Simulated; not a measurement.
# VBiO4 (Clinobisvanite): the HSE06 gap against the k mesh of the hybrid

Aim: see how gap, energy and time of VBiO4 (Clinobisvanite) follow the k mesh of the hybrid.

Calculated with an electronic-structure code; DFT, HSE06, plane waves, PAW.

Most raw output is cut from this account.

## 1. The starting structure

Symmetry: C2/c, No. 15, monoclinic system. Conventional cell: a = 7.247 Å, b = 11.697 Å, c = 5.090 Å, α = 90.00°, β = 134.22°, γ = 90.00°. V has 4 O at 1.69 to 1.77 Å nearest. Nearest to Bi lie 8 O at 2.35 to 2.63 Å. Nearest to O lie 1 V at 1.77 Å and 2 Bi at 2.35 to 2.37 Å. O has 1 V at 1.69 Å and 2 Bi at 2.52 to 2.63 Å nearest. Farther neighbours and most contacts between anions are not listed.

The cell and positions come from the Crystallography Open Database and are kept as given unless a step says otherwise. Spin-orbit coupling is left out unless a step names it. The default PAW set here is soft_2. Its files were made with PBE.

## 2. k mesh of the hybrid: 2×2×2

input.yaml

```yaml
crystal:
  lattice:
    - [3.6235830947, -5.8486, 0.0]
    - [3.6235830947, 5.8486, 0.0]
    - [-3.5500110127, 0.0, 3.6473943918]
  atoms:
    - { symbol: V, position: [0.87, 0.13, 0.75] }
    - { symbol: V, position: [0.13, 0.87, 0.25] }
    - { symbol: Bi, position: [0.3665, 0.6335, 0.75] }
    - { symbol: Bi, position: [0.6335, 0.3665, 0.25] }
    - { symbol: O, position: [0.9383, 0.3547, 0.6388] }
    - { symbol: O, position: [0.6453, 0.0617, 0.8612] }
    - { symbol: O, position: [0.0617, 0.6453, 0.3612] }
    - { symbol: O, position: [0.3547, 0.9383, 0.1388] }
    - { symbol: O, position: [0.8113, 0.7099, 0.8796] }
    - { symbol: O, position: [0.2901, 0.1887, 0.6204] }
    - { symbol: O, position: [0.1887, 0.2901, 0.1204] }
    - { symbol: O, position: [0.7099, 0.8113, 0.3796] }
kpoints:
  mp_grid: { grid: [2, 2, 2] }
  band_path:
    path:
      - [0.0, 0.0, 0.0]
      - [0.0, 0.0, 0.5]
      - [-0.25874073, 0.25874073, 0.5]
      - [-0.74125927, -0.25874073, 0.5]
      - [-0.5, -0.5, 0.5]
      - [-0.5, 0.5, 0.0]
      - [-0.5, 0.0, 0.5]
      - [-0.5, 0.0, 0.0]
      - [0.0, 0.0, 0.3333333333]
      - [0.1666666667, 0.1666666667, 0.1666666667]
    npoints: 1
hamiltonian:
  xc: hse06
scf:
  occupations: { method: fixed }
  n_extra_bands: 8
output:
  eigenvalues: true
```

Command:

```sh
$ dft run input.yaml --threads 3 --pin off --max-ram 92160MiB --backend cuda --events-out ev --progress --plain --runs-dir out --devices 1 --max-vram 13GiB
```

Elapsed: 51 s, on 1 × NVIDIA H100 80GB HBM3 (shared by 6 runs) with 3 threads of AMD EPYC 7R13 (Zen 3), shared host; peak memory 1.3 GiB; 43 s of CPU time.

This step gave:

```yaml
gap: 3.368 eV
valence_top_at: k = (0.000, 0.000, 0.333)
conduction_bottom_at: k = (0.167, 0.167, 0.167)
least_direct_gap: 3.477 eV
exact_exchange_fraction: 0.25
```

The gap is indirect, with the least direct gap 0.11 eV higher.

## 3. k mesh of the hybrid: 2×2×4

input.yaml, as its differences from that of step 2:

```diff
@@ -19,3 +19,3 @@
 kpoints:
-  mp_grid: { grid: [2, 2, 2] }
+  mp_grid: { grid: [2, 2, 4] }
   band_path:
@@ -40 +40,5 @@
   eigenvalues: true
+  write_density: true
+  write_potential: true
+  elf: true
+  volumetric_format: npy
```

Wall time 49 s (1 × NVIDIA H100 80GB HBM3 (shared by 6 runs) with 3 threads); peak memory 1.4 GiB; 47 s of CPU time.

This step gave:

```yaml
gap: 3.359 eV
valence_top_at: k = (0.000, 0.000, 0.333)
conduction_bottom_at: k = (0.167, 0.167, 0.167)
least_direct_gap: 3.466 eV
```

The gap is 3.359 eV, −0.009 eV from the run before at this level.

## 4. k mesh of the hybrid: 4×4×4

input.yaml, as its differences from that of step 3:

```diff
@@ -19,3 +19,3 @@
 kpoints:
-  mp_grid: { grid: [2, 2, 4] }
+  mp_grid: { grid: [4, 4, 4] }
   band_path:
@@ -40,5 +40 @@
   eigenvalues: true
-  write_density: true
-  write_potential: true
-  elf: true
-  volumetric_format: npy
```

The job ended after 81 s (1 × NVIDIA H100 80GB HBM3 (shared by 6 runs) with 3 threads; peak memory 1.9 GiB; 2.3 min of CPU time).

Numbers from this step:

```
gap                  : 3.359 eV
valence top at       : k = (0.000, 0.000, 0.333)
conduction bottom at : k = (0.167, 0.167, 0.167)
least direct gap     : 3.466 eV
```

The gap is 3.359 eV, −0.001 eV from the run before at this level.

## 5. k mesh of the hybrid: 4×4×6

input.yaml, as its differences from that of step 4:

```diff
@@ -19,3 +19,3 @@
 kpoints:
-  mp_grid: { grid: [4, 4, 4] }
+  mp_grid: { grid: [4, 4, 6] }
   band_path:
```

Run time: 2.1 min. Hardware: 1 × NVIDIA H100 80GB HBM3 (shared by 6 runs) with 3 threads; peak memory 2.2 GiB; 3.6 min of CPU time.

This step gave:

- gap: 3.359 eV
- valence top at: k = (0.000, 0.000, 0.333)
- conduction bottom at: k = (0.167, 0.167, 0.167)
- least direct gap: 3.448 eV

The gap is 3.359 eV, as in the run before at this level.

## 6. The series

Differences are against the last row; a negative gap means that bands overlap, and a run with a band path holds that path's time. Times are wall times on 1 × NVIDIA H100 80GB HBM3 (shared by 6 runs) with 3 threads of AMD EPYC 7R13 (Zen 3), shared host, good to a factor of about two.

```
k mesh of the hybrid  gap (eV)  direct gap (eV)  gap error (eV)  energy error (meV/atom)  irreducible k     time
               2×2×2     3.368            3.477          +0.009                     +0.6              6     51 s
               2×2×4     3.359            3.466          +0.001                     +0.0              9     49 s
               4×4×4     3.359            3.466          +0.000                     +0.0             24     81 s
               4×4×6     3.359            3.448          +0.000                     +0.0             34  2.1 min
```

## 7. Outcome

```yaml
2x2x2: 3.368 eV
2x2x4: 3.359 eV
4x4x4: 3.359 eV
4x4x6: 3.359 eV
```

In words: The gap holds to 0.02 eV from 2×2×2 on, the cheapest setting tried. At 2×2×2 the gap is off by +0.009 eV and the energy by +1 meV/atom. The gap is read over the mesh and added points near the edges, so meshes differ mainly through the density and, for a hybrid, the exchange operator. The runs have no spin polarisation. For a closed low-spin shell that is the natural state; where a d or f shell is open it is a constraint, and the gap is then not the crystal's own.

[Paths, hosts, dates, memory and timing lines, banners, echoed tables and standing remarks are left out of the program output.]

[Logs are printed without paths, hosts, clocks, repeated set-up lines and the standing remarks that a program may print on its own settings, such as how far it seeks lower states.]

[Runs of the session that timed out or met a known fault of the program may be left out.]

[Cells called generated may have been cut or substituted from an entry of the Crystallography Open Database or the Materials Project.]

[Hosts, paths, dates, database ids (printed as entryN), source tags and the programs' standing remarks are cut or masked in the printed files.]
